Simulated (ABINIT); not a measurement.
# A GW run on GaP (P6_3mc) in ABINIT, with inputs changed, part 2 of 2

A base run on GaP (P6_3mc), then changed inputs.

ABINIT 10.8.3; LDA and many-body steps on it, plane waves. Known limits of the many-body steps: not at the basis limit; no spin-orbit coupling; coarse k mesh.

So far. Step 5 (Broadening of the poles): Against G0W0 in ABINIT (3×3×2 mesh, 133 bands, screening to 136.1 eV, Godby-Needs plasmon pole), the gap moves by +0.000 eV. Step 6 (No symmetry in the self-energy): Against G0W0 in ABINIT (3×3×2 mesh, 133 bands, screening to 136.1 eV, Godby-Needs plasmon pole), the gap moves by +0.000 eV.

## 7. Scissors in G

Level of this step: G0W0 on LDA, plane waves, norm-conserving pseudopotentials (ABINIT).

run.abi

```
acell 3*1.0 Angstrom
rprim 
  3.841718884622 -0.000000000005 0.000000000000
  -1.920859442307 3.327026148284 0.000000000000
  0.000000000000 0.000000000000 6.332932730000
ntypat 2
znucl 31 15
natom 4
typat 1 1 2 2
xred 
  0.666666666667 0.333333333333 0.500054490000
  0.333333333333 0.666666666667 0.000054490000
  0.666666666667 0.333333333333 0.873945510000
  0.333333333333 0.666666666667 0.373945510000
pp_dirpath "pseudos"
pseudos "Ga.upf, P.upf"
ecut 45
ngkpt 3 3 2
nshiftk 1
shiftk 0 0 0
kptopt 1
chksymbreak 0
istwfk *1
occopt 1
irdwfk 1
optdriver 4
nband 133
gwcalctyp 0
ecutsigx 45
symsigma 1
nkptgw 1
kptgw 
  0.0000000000 0.0000000000 0.0000000000
bdgw 
  25 28
ecuteps 5
irdscr 1
ppmodel 1
mbpt_sciss 0.5 eV
indata_prefix "in"
outdata_prefix "out"
tmpdata_prefix "tmp"
```

Run with:

```console
> OMP_NUM_THREADS=1 mpirun -n 4 abinit run.abi > log
```

The log of the run:

```text
.Version 10.8.3 of ABINIT. v10.8.2 released Aug 2026.

 Symmetries : space group P6_3 m c (#186); Bravais hP (primitive hexag.)
[... echo of the input left out ...]
== DATASET  1 ==================================================================
-   mpi_nproc: 4, omp_nthreads: 1 (-1 if OMP is not activated)

--- !DatasetInfo
iteration_state: {dtset: 1, }
dimensions: {natom: 4, nkpt: 6, mband: 133, nsppol: 1, nspinor: 1, nspden: 1, mpw: 7893, }
cutoff_energies: {ecut:  45.0, pawecutdg:  -1.0, }
electrons: {nelect:   5.20000000E+01, charge:   0.00000000E+00, occopt:   1.00000000E+00, tsmear:   1.00000000E-02, }

 SIGMA: Calculation of the GW corrections

 Based on a program developped by R.W. Godby, V. Olevano, G. Onida, and L. Reining.
 Incorporated in ABINIT by V. Olevano, G.-M. Rignanese, and M. Torrent.
.Using double precision arithmetic ; gwpc =  8

[... cell and pseudopotentials left out ...]
--------------------------------------------------------------------------------

 ==== K-mesh for the wavefunctions ====
 Number of points in the irreducible wedge :     6
[... list of points left out ...]
 Together with 12 symmetry operations and time-reversal symmetry
 yields    18 points in the full Brillouin Zone.

 ==== Q-mesh for screening function ====
 Number of points in the irreducible wedge :     6
[... list of points left out ...]
 Together with 12 symmetry operations and time-reversal symmetry
 yields    18 points in the full Brillouin Zone.

 vcoul_init : cutoff-mode = AUXILIARY_FUNCTION
 q-points for optical limit:   1
     1)      0.000010    0.000020    0.000030
 setmesh: FFT mesh size selected  =    45x   45x   80
          total number of points  =       162000

 Number of electrons calculated from density =   52.0000; Expected =   52.0000
[...]
number of q-points in IBZ                           6
 number of symmetry operations                      12
 number of k-points in BZ                           18
 number of q-points in BZ                           18
 number of frequencies for dSigma/dE                 9
 frequency step for dSigma/dE [eV]                0.25
 number of omega for Sigma on real axis              0
 max omega for Sigma on real axis  [eV]           0.00
 zcut for avoiding poles [eV]                     0.10
 scissor energy [eV]                              0.50

 EPSILON^-1 parameters (SCR file):
 dimension of the eps^-1 matrix on file            301
 dimension of the eps^-1 matrix used               301
 number of plane-waves for wavefunctions          7825
 number of bands                                   133
 number of q-points in IBZ                           6
 number of frequencies                               2
 number of real frequencies                          1
 number of imag frequencies                          1

 matrix elements of self-energy operator (all in [eV])

 Perturbative Calculation

--- !SelfEnergy_ee
iteration_state: {dtset: 1, }
kpoint     : [   0.000,    0.000,    0.000, ]
spin       : 1
KS_gap     :    1.188
QP_gap     :    2.250
Delta_QP_KS:    1.062
data: !SigmaeeData |
     Band     E0 <VxcDFT>   SigX SigC(E0)      Z dSigC/dE  Sig(E)    E-E0       E
       25   5.178 -13.249 -15.208   1.524   0.783  -0.277 -13.590  -0.341   4.837
       26   5.178 -13.249 -15.208   1.524   0.783  -0.277 -13.590  -0.341   4.837
       27   6.366 -12.238  -7.446  -4.015   0.798  -0.252 -11.517   0.721   7.087
       28   6.783 -13.132  -8.164  -4.090   0.791  -0.264 -12.334   0.798   7.581

== END DATASET(S) ==============================================================
================================================================================

 -outvars: echo values of variables after computation  --------
           etotal      0.0000000000E+00
            nband         133
             nkpt           6
          spgroup         186
 [... the other variables as echoed above ...]

 Calculation completed.
```

Elapsed: 7.7 s, on 4 MPI ranks of Arm Neoverse V1, shared host; peak memory 0.91 GiB.

This step gave:

* G0W0 gap on the points computed: 2.25 eV
* starting gap on the mesh: 1.189 eV
* k of the valence top: 0, 0, 0
* k of the conduction bottom: 0, 0, 0
* Z at the valence top: 0.783
* Z at the conduction bottom: 0.798
* least direct G0W0 gap on the computed points: 2.25 eV

## 8. Point off the mesh

run.abi, as its differences from that of step 7:

```diff
@@ -32,5 +32,5 @@
 kptgw 
-  0.0000000000 0.0000000000 0.0000000000
+  0.137 0.291 0
 bdgw 
-  25 28
+  26 27
 ecuteps 5
@@ -38,3 +38,2 @@
 ppmodel 1
-mbpt_sciss 0.5 eV
 indata_prefix "in"
```

The log of the run:

```text
.Version 10.8.3 of ABINIT. v10.8.2 released Aug 2026.

 Symmetries : space group P6_3 m c (#186); Bravais hP (primitive hexag.)
================================================================================
 Values of the parameters that define the memory need of the present run
     intxc =       0    ionmov =       0      iscf =       7    lmnmax =       6
     lnmax =       6     mgfft =      75  mpssoang =       3    mqgrid =    3614
     natom =       4  nloc_mem =       1    nspden =       1   nspinor =       1
    nsppol =       1      nsym =      12    n1xccc =    2501    ntypat =       2
    occopt =       1   xclevel =       1
-    mband =         133        mffmem =           1         mkmem =           2
       mpw =        7893          nfft =      151875          nkpt =           6
================================================================================
  Rough estimation (10% accuracy) of disk space for files :
================================================================================

--------------------------------------------------------------------------------
------------- Echo of variables that govern the present computation ------------
--------------------------------------------------------------------------------
 -outvars: echo values of preprocessed input variables --------
            acell      1.8897261259E+00  1.8897261259E+00  1.8897261259E+00 Bohr

             bdgw          26      27
      chksymbreak           0
             ecut      4.50000000E+01 Hartree
          ecuteps      5.00000000E+00 Hartree
         ecutsigx      4.50000000E+01 Hartree
          ecutwfn      4.50000000E+01 Hartree
-          fftalg         312
           irdscr           1
           irdwfk           1

              ixc       -1012
[...]
nproj     2     2     2
  pspatm : epsatm=   21.89818218
         --- l  ekb(1:nproj) -->
[...]
pspatm: atomic psp has been read  and splines computed

- P Generated using ONCVPSP code by D. R. Hamann
- 15.00000   5.00000  180309                  znucl, zion, pspdat
12 -1012 2 -1 1298                            pspcod,pspxc,lmax,lloc,mmax
     nproj     2     2     2
  pspatm : epsatm=    7.03163270
         --- l  ekb(1:nproj) -->
[...]
1    3.452929    0.907117
             2   -3.024864   -0.802189
 pspatm: atomic psp has been read  and splines computed

   3.00870075E+03                                ecore*ucvol(ha*bohr**3)
--------------------------------------------------------------------------------

 ==== K-mesh for the wavefunctions ====
 Number of points in the irreducible wedge :     6
 Reduced coordinates and weights :

     1)     0.00000000E+00  0.00000000E+00  0.00000000E+00       0.05556
     2)     3.33333333E-01  0.00000000E+00  0.00000000E+00       0.33333
     3)     3.33333333E-01  3.33333333E-01  0.00000000E+00       0.11111
     4)     0.00000000E+00  0.00000000E+00  5.00000000E-01       0.05556
     5)     3.33333333E-01  0.00000000E+00  5.00000000E-01       0.33333
     6)     3.33333333E-01  3.33333333E-01  5.00000000E-01       0.11111

 Together with 12 symmetry operations and time-reversal symmetry
 yields    18 points in the full Brillouin Zone.

--- !ERROR
message: |
    k-point [ 1.3700E-01,  2.9100E-01,  0.0000E+00]  not in the list of k points treated in the preparatory SCF run.
     Change kptgw, or shiftk of previous run.

--- !ERROR
message: |
    k-point [ 1.3700E-01,  2.9100E-01,  0.0000E+00]  not in the list of k points treated in the preparatory SCF run.
     Change kptgw, or shiftk of previous run.

--- from the log ---
k-point [ 1.3700E-01,  2.9100E-01,  0.0000E+00]  not in the list of k points treated in the preparatory SCF run.
#5  0xb08f88a1ce13 in ???
#6  0x5a137af96573 in __libc_start_call_main
#7  0x5a137af96657 in __libc_start_main_impl
#8  0xb08f88a1206f in ???
#9  0xffffffffffffffff in ???
     Change kptgw, or shiftk of previous run.
```

Wall time 2.6 s (4 MPI ranks); peak memory 0.06 GiB.

The run stopped with an error after 2.6 s.

The program's words: k-point [ 1.3700E-01,  2.9100E-01,  0.0000E+00]  not in the list of k points treated in the preparatory SCF run. #6  0x5a137af96573 in __libc_start_call_main #7  0x5a137af96657 in __libc_start_main_impl Change kptgw, or shiftk of previous run.

The fault put into this input: point off the mesh.

## 9. Another k mesh than the file's

run.abi, as its differences from that of step 8:

```diff
@@ -17,3 +17,3 @@
 ecut 45
-ngkpt 3 3 2
+ngkpt 4 4 3
 nshiftk 1
@@ -32,5 +32,5 @@
 kptgw 
-  0.137 0.291 0
+  0.0000000000 0.0000000000 0.0000000000
 bdgw 
-  26 27
+  25 28
 ecuteps 5
```

The log of the run:

```text
.Version 10.8.3 of ABINIT. v10.8.2 released Aug 2026.

 Symmetries : space group P6_3 m c (#186); Bravais hP (primitive hexag.)
================================================================================
 Values of the parameters that define the memory need of the present run
     intxc =       0    ionmov =       0      iscf =       7    lmnmax =       6
     lnmax =       6     mgfft =      75  mpssoang =       3    mqgrid =    3614
     natom =       4  nloc_mem =       1    nspden =       1   nspinor =       1
    nsppol =       1      nsym =      12    n1xccc =    2501    ntypat =       2
    occopt =       1   xclevel =       1
-    mband =         133        mffmem =           1         mkmem =           2
       mpw =        7887          nfft =      151875          nkpt =           8
================================================================================
  Rough estimation (10% accuracy) of disk space for files :
================================================================================

--------------------------------------------------------------------------------
------------- Echo of variables that govern the present computation ------------
--------------------------------------------------------------------------------
 -outvars: echo values of preprocessed input variables --------
            acell      1.8897261259E+00  1.8897261259E+00  1.8897261259E+00 Bohr

             bdgw          25      28
      chksymbreak           0
             ecut      4.50000000E+01 Hartree
          ecuteps      5.00000000E+00 Hartree
         ecutsigx      4.50000000E+01 Hartree
          ecutwfn      4.50000000E+01 Hartree
-          fftalg         312
           irdscr           1
           irdwfk           1

              ixc       -1012
[...]
R(3)=  0.0000000  0.0000000 11.9675084  G(3)=  0.0000000  0.0000000  0.0835596
 Unit cell volume ucvol=  5.4623972E+02 bohr^3
 Angles (23,13,12)=  9.00000000E+01  9.00000000E+01  1.20000000E+02 degrees

--- Pseudopotential description ------------------------------------------------
- Ga Generated using ONCVPSP code by D. R. Hamann
- 31.00000  21.00000  180309                  znucl, zion, pspdat
12 -1012 2 -1 1858                            pspcod,pspxc,lmax,lloc,mmax
     nproj     2     2     2
  pspatm : epsatm=   21.89818218
         --- l  ekb(1:nproj) -->
[...]
pspatm: atomic psp has been read  and splines computed

- P Generated using ONCVPSP code by D. R. Hamann
- 15.00000   5.00000  180309                  znucl, zion, pspdat
12 -1012 2 -1 1298                            pspcod,pspxc,lmax,lloc,mmax
     nproj     2     2     2
  pspatm : epsatm=    7.03163270
         --- l  ekb(1:nproj) -->
[...]
1    3.452929    0.907117
             2   -3.024864   -0.802189
 pspatm: atomic psp has been read  and splines computed

   3.00870075E+03                                ecore*ucvol(ha*bohr**3)
--------------------------------------------------------------------------------

--- !ERROR
message: |
    Cannot continue, basic dimensions/parameters reported in the header do not agree with input file.
    Check consistency between the content of the WFK external file and the input file.

--- !ERROR
message: |
    Cannot continue, basic dimensions/parameters reported in the header do not agree with input file.
    Check consistency between the content of the WFK external file and the input file.

--- from the log ---
Cannot continue, basic dimensions/parameters reported in the header do not agree with input file.
    Check consistency between the content of the WFK external file and the input file.
#2  0xb434aac69ccf in ???
#3  0xb434aac73853 in ???
#4  0xb434aabdb927 in ???
#5  0xb434aabc651f in ???
#6  0xb434aabcce13 in ???
#7  0x5dbf65cd6573 in __libc_start_call_main
#8  0x5dbf65cd6657 in __libc_start_main_impl
#9  0xb434aabc206f in ???
#10  0xffffffffffffffff in ???
```

Run time: 2.6 s. Hardware: 4 MPI ranks; peak memory 0.06 GiB.

The run stopped with an error after 2.6 s.

The program's words: Cannot continue, basic dimensions/parameters reported in the header do not agree with input file. Check consistency between the content of the WFK external file and the input file. #7  0x5dbf65cd6573 in __libc_start_call_main #8  0x5dbf65cd6657 in __libc_start_main_impl

The fault put into this input: another k mesh than the file's.

## 10. Side by side

Times are wall times on 4 MPI ranks of Arm Neoverse V1, shared host, good to a factor of about two. A run's time includes the screening step that it read.

```csv
run,mesh,bands,screening cutoff (eV),DFT gap (eV),gap on the mesh (eV),direct (eV),ε∞ used,time
base,3×3×2,133,136.1,1.189,2.197,2.197,21.63,56 s
exchange cutoff,3×3×2,133,136.1,1.189,2.203,2.203,21.63,56 s
broadening of the poles,3×3×2,133,136.1,1.189,2.197,2.197,21.63,56 s
no symmetry in the self-energy,3×3×2,133,136.1,1.189,2.197,2.197,21.63,64 s
scissors in G,3×3×2,133,136.1,1.189,2.250,2.250,21.63,56 s
```

## 11. Results

```
base                           : 2.197 eV
exchange cutoff                : 2.203 eV
broadening of the poles        : 2.197 eV
no symmetry in the self-energy : 2.197 eV
scissors in G                  : 2.250 eV
known limits                   : not at the basis limit; no spin-orbit coupling; coarse k mesh
```

In words: Exchange cutoff: +0.006 eV against base (keys changed: ecutsigx). Broadening of the poles: no change against base (keys changed: zcut). No symmetry in the self-energy: no change against base (keys changed: symsigma). Scissors in G: +0.053 eV against base (keys changed: mbpt_sciss). Bands and cutoff are finite, so the gap is not at the basis limit. The miss can reach some tenths of an eV and take either sign; the mesh is an error of its own. In the G0W0 runs levels were corrected at 1 k point alone, so a gap called «on the mesh» is the least over those, and an edge elsewhere would be missed. The 3×3×2 mesh is coarse for this cell, which bears on the long-range parts of exchange and screening. The many-body steps are scalar-relativistic: spin-orbit coupling is not in them.

[Paths, hosts, dates, memory and timing lines, banners, echoed tables and standing remarks are left out of the program output.]

[Logs are printed without paths, hosts, clocks, repeated set-up lines and the standing remarks that a program may print on its own settings, such as how far it seeks lower states.]

[Runs of the session that timed out or met a known fault of the program may be left out.]

[Hosts, paths, dates, database ids (printed as entryN), source tags and the programs' standing remarks are cut or masked in the printed files.]

[G0W0 gaps are taken among the corrected bands and points alone; a level outside them can change the order at an edge.]

[Where the unnamed code stands beside ABINIT at settings called matched, ABINIT's density can come from a denser mesh and the files from another edition; pairs whose starting gaps differed by over 0.03 eV were left out, so agreement reads better than it is.]
